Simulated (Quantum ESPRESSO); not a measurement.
# KBr: band edges, effective masses and transport, part 3 of 4

Aim: where do the bands of KBr have their extrema, how heavy are electrons and holes, and what Seebeck coefficient follows?

Quantum ESPRESSO 7.5; DFT PBE, scalar-relativistic, plane waves, PseudoDojo norm-conserving pseudopotentials, table sr-pbe-0.4.1-standard.

So far, gap on the ground-state mesh (eV): step 2 (a first look on a coarse mesh) 4.44; step 3 (ground state) 4.44.

### Step 5. Effective masses

Central differences along 13 directions give the curvature at each extremum. Two step lengths are used, which the caption names.

The input, bands.in:

```
 &control
  verbosity = 'high'
    calculation='bands',
    prefix='x',
    outdir='./tmp',
    pseudo_dir='./pseudo',
 /
 &system
  nbnd = 16
    ibrav=0,
    nat=2,
    ntyp=2,
    ecutwfc=74.0,
    occupations='fixed',
 /
 &electrons
  diago_full_acc = .true.
  diago_thr_init = 1.0d-9
    conv_thr=1.0d-12,
    mixing_beta=0.7,
    electron_maxstep=100,
 /
ATOMIC_SPECIES
 K      39.0983  K.upf
 Br     79.9040  Br.upf
CELL_PARAMETERS angstrom
     0.000000000    3.300000000    3.300000000
     3.300000000    0.000000000    3.300000000
     3.300000000    3.300000000    0.000000000
ATOMIC_POSITIONS crystal
 K      0.000000000   0.000000000   0.000000000
 Br     0.500000000   0.500000000   0.500000000
K_POINTS crystal
 106
   0.000000000  0.000000000  0.000000000 1
   0.000000000  0.004201690  0.004201690 1
   0.004201690  0.000000000  0.004201690 1
   0.004201690  0.004201690  0.000000000 1
   0.002971044  0.002971044  0.005942088 1
  -0.002971044  0.002971044  0.000000000 1
   0.002971044  0.005942088  0.002971044 1
  -0.002971044  0.000000000  0.002971044 1
      [... 98 more points cut here ...]
```

Launch:

```
OMP_NUM_THREADS=1 mpirun -n 4 pw.x -nk 4 -in bands.in > bands.out
```

Output:

```text
[banner, memory and clock lines left out]
Program PWSCF v.7.5

     Atomic positions and unit cell read from directory:
     ./tmp/x.save/

     Message from routine setup:
     using ibrav=0 with symmetry is DISCOURAGED, use correct ibrav instead

     G-vector sticks info

     bravais-lattice index     =            0
     lattice parameter (alat)  =       8.8192  a.u.
     unit-cell volume          =     485.0298 (a.u.)^3
     number of atoms/cell      =            2
     number of atomic types    =            2
     number of electrons       =        16.00
     number of Kohn-Sham states=           16
     kinetic-energy cutoff     =      74.0000  Ry
     charge density cutoff     =     296.0000  Ry
     Exchange-correlation= PBE
                           (   1   4   3   4   0   0   0)

     celldm(1)=   8.819172  celldm(2)=   0.000000  celldm(3)=   0.000000
     celldm(4)=   0.000000  celldm(5)=   0.000000  celldm(6)=   0.000000

     crystal axes: (cart. coord. in units of alat)
               a(1) = (   0.000000   0.707107   0.707107 )
               a(2) = (   0.707107   0.000000   0.707107 )
               a(3) = (   0.707107   0.707107   0.000000 )

     reciprocal axes: (cart. coord. in units 2 pi/alat)
               b(1) = ( -0.707107  0.707107  0.707107 )
               b(2) = (  0.707107 -0.707107  0.707107 )
               b(3) = (  0.707107  0.707107 -0.707107 )

     PseudoPot. # 1 for K  read from file:
     ./pseudo/K.upf
     Pseudo is Norm-conserving + core correction, Zval =  9.0
     Using radial grid of 2222 points,  6 beta functions with:
                l(1) =   0
                l(2) =   0
                l(3) =   1
                l(4) =   1
                l(5) =   2
                l(6) =   2

     PseudoPot. # 2 for Br read from file:
     ./pseudo/Br.upf
     Pseudo is Norm-conserving + core correction, Zval =  7.0
     Using radial grid of 1098 points,  6 beta functions with:
                l(1) =   0
                l(2) =   0
                l(3) =   1
                l(4) =   1
                l(5) =   2
                l(6) =   2

     atomic species   valence    mass     pseudopotential
     K                 9.00    39.09830     K ( 1.00)
     Br                7.00    79.90400     Br( 1.00)

     48 Sym. Ops., with inversion, found

   Cartesian axes

     site n.     atom                  positions (alat units)
         1        K      tau(   1) = (   0.0000000   0.0000000   0.0000000  )
         2        Br     tau(   2) = (   0.7071068   0.7071068   0.7071068  )

   Crystallographic axes

     site n.     atom                  positions (cryst. coord.)
         1        K      tau(   1) = (  0.0000000  0.0000000  0.0000000  )
         2        Br     tau(   2) = (  0.5000000  0.5000000  0.5000000  )

     number of k points=   106
                       cart. coord. in units 2pi/alat
        k(    1) = (   0.0000000   0.0000000   0.0000000), wk =   0.0188679
        k(    2) = (   0.0059421  -0.0000000   0.0000000), wk =   0.0188679
        k(    3) = (  -0.0000000   0.0059421   0.0000000), wk =   0.0188679
        k(    4) = (   0.0000000  -0.0000000   0.0059421), wk =   0.0188679
        k(    5) = (   0.0042017   0.0042017   0.0000000), wk =   0.0188679
        k(    6) = (   0.0042017  -0.0042017   0.0000000), wk =   0.0188679
        [...]

                       cryst. coord.
        k(    1) = (   0.0000000   0.0000000   0.0000000), wk =   0.0188679
        k(    2) = (   0.0000000   0.0042017   0.0042017), wk =   0.0188679
        k(    3) = (   0.0042017   0.0000000   0.0042017), wk =   0.0188679
        k(    4) = (   0.0042017   0.0042017   0.0000000), wk =   0.0188679
        k(    5) = (   0.0029710   0.0029710   0.0059421), wk =   0.0188679
        k(    6) = (  -0.0029710   0.0029710  -0.0000000), wk =   0.0188679
        [...]

     Dense  grid:    41655 G-vectors     FFT dimensions: (  50,  50,  50)

     Dynamical RAM for                 wfc:       1.27 MB

     Dynamical RAM for     wfc (w. buffer):       1.27 MB

     Dynamical RAM for           str. fact:       1.27 MB

     Dynamical RAM for           local pot:       0.00 MB

     Dynamical RAM for          nlocal pot:       2.86 MB

     Dynamical RAM for                qrad:       2.76 MB

     Dynamical RAM for          rho,v,vnew:       4.77 MB

     Dynamical RAM for           G-vectors:       2.70 MB

     Dynamical RAM for          h,s,v(r/c):       0.05 MB

     Dynamical RAM for          <psi|beta>:       0.01 MB

     Dynamical RAM for                 psi:       2.55 MB

     Dynamical RAM for                hpsi:       2.55 MB

     Dynamical RAM for      wfcinit/wfcrot:       2.55 MB

     The potential is recalculated from file :
     ./tmp/x.save/charge-density

     Starting wfcs are    9 randomized atomic wfcs +    7 random wfcs

     Band Structure Calculation
     Davidson diagonalization with overlap

     Computing kpt #:     1  of    27 on this pool

     Computing kpt #:     2  of    27 on this pool

     Computing kpt #:     3  of    27 on this pool

     Computing kpt #:     4  of    27 on this pool

     Computing kpt #:     5  of    27 on this pool

     Computing kpt #:     6  of    27 on this pool

     Computing kpt #:     7  of    27 on this pool

     Computing kpt #:     8  of    27 on this pool

     Computing kpt #:     9  of    27 on this pool

     Computing kpt #:    10  of    27 on this pool

     Computing kpt #:    11  of    27 on this pool

     Computing kpt #:    12  of    27 on this pool

     Computing kpt #:    13  of    27 on this pool

     Computing kpt #:    14  of    27 on this pool

     Computing kpt #:    15  of    27 on this pool

     Computing kpt #:    16  of    27 on this pool

[...]
Computing kpt #:    20  of    27 on this pool

     Computing kpt #:    21  of    27 on this pool

     Computing kpt #:    22  of    27 on this pool

     Computing kpt #:    23  of    27 on this pool

     Computing kpt #:    24  of    27 on this pool

     Computing kpt #:    25  of    27 on this pool

     Computing kpt #:    26  of    27 on this pool

     Computing kpt #:    27  of    27 on this pool

     ethr =  1.00E-09,  avg # of iterations = 75.1

     End of band structure calculation

          k = 0.0000 0.0000 0.0000 (  5161 PWs)   bands (ev):

   -26.6619 -11.1780 -10.1388 -10.1388 -10.1388   1.1165   1.1165   1.1165
     5.5524   8.7245   8.7245   8.7245   9.5431   9.5431  12.7130  16.0226

          k = 0.0059-0.0000 0.0000 (  5161 PWs)   bands (ev):

   -26.6619 -11.1781 -10.1388 -10.1388 -10.1388   1.1160   1.1164   1.1164
     5.5531   8.7240   8.7250   8.7250   9.5432   9.5436  12.7140  16.0195

          k =-0.0000 0.0059 0.0000 (  5161 PWs)   bands (ev):

   -26.6619 -11.1781 -10.1388 -10.1388 -10.1388   1.1160   1.1164   1.1164
     5.5531   8.7240   8.7250   8.7250   9.5432   9.5436  12.7140  16.0195

          k = 0.0000-0.0000 0.0059 (  5161 PWs)   bands (ev):

   -26.6619 -11.1781 -10.1388 -10.1388 -10.1388   1.1160   1.1164   1.1164
     5.5531   8.7240   8.7250   8.7250   9.5432   9.5436  12.7140  16.0195

     [... levels at further points cut ...]
          k = 0.0129-0.0129-0.0129 (  5149 PWs)   bands (ev):

   -26.6618 -11.1788 -10.1389 -10.1389 -10.1379   1.1112   1.1153   1.1153
     5.5614   8.7216   8.7285   8.7285   9.5475   9.5475  12.7258  15.9739

     XML data file, pseudopotentials, collected wavefunctions
```

Run time: 40 s. Hardware: 4 MPI ranks of Arm Neoverse V1, shared host; peak memory 0.08 GiB; 2.6 min of CPU time.

This step gave:

```
gap                             : 4.436 eV
least direct gap at the extrema : 4.436 eV
```

Principal masses from central differences at 0.008 and 0.03 1/Å; none where several bands meet, where no mass tensor could be fitted or where the gap at the point is too small for a parabola; 0.04 and 0.08 1/Å away from Γ, extrapolated to zero step, since the plane-wave count jumps with k. Band extrema:

```
      band  point  k1  k2  k3  valleys in the zone  degeneracy  E - E_VBM (eV)  direct gap there (eV)  m1 (m_e)  m2 (m_e)  m3 (m_e)  DOS mass of one valley (m_e)  conductivity mass (m_e)  non-parabolicity (1/eV)
conduction      Γ   0   0   0                    1           1           4.436                  4.436      0.38      0.38      0.38                          0.38                     0.38                        -
   valence      Γ   0   0   0                    1           3               0                  4.436         -         -         -                             -                        -                        -
```

Cartesian directions of the cell. Directional masses, by row:

```
      band  point  branch from the edge  offset from the edge (eV)  m along 100 (m_e)  m along 010 (m_e)  m along 001 (m_e)  m along 110 (m_e)  m along 101 (m_e)  m along 011 (m_e)  m along 111 (m_e)
conduction      Γ                     1                          0               0.38               0.38               0.38               0.38               0.38               0.38               0.38
   valence      Γ                     1                          0               3.78               3.78               3.78               3.77               3.77               3.77                2.9
   valence      Γ                     2                          0               3.78               3.78               3.78                2.6                2.6                2.6                2.9
   valence      Γ                     3                          0              0.584              0.584              0.584               0.63               0.63               0.63              0.646
```

The band alignment (eV, zero at the valence-band maximum):

```
              energy (eV)
conduction Γ         4.44
   valence Γ         0.00
   valence Γ         0.00
   valence Γ         0.00
```

The refined gap is 4.436 eV, within a few meV of the value on the ground-state mesh. The valence top is threefold here, which spin–orbit coupling would split.

[end of part 3 of 4]

[Launcher and loader lines and one remark on files are left out of these logs.]

[Logs are printed without paths, hosts, clocks, repeated set-up lines and the standing remarks that a program may print on its own settings, such as how far it seeks lower states.]

[Hosts, paths, dates, database ids (printed as entryN), source tags and the programs' standing remarks are cut or masked in the printed files.]
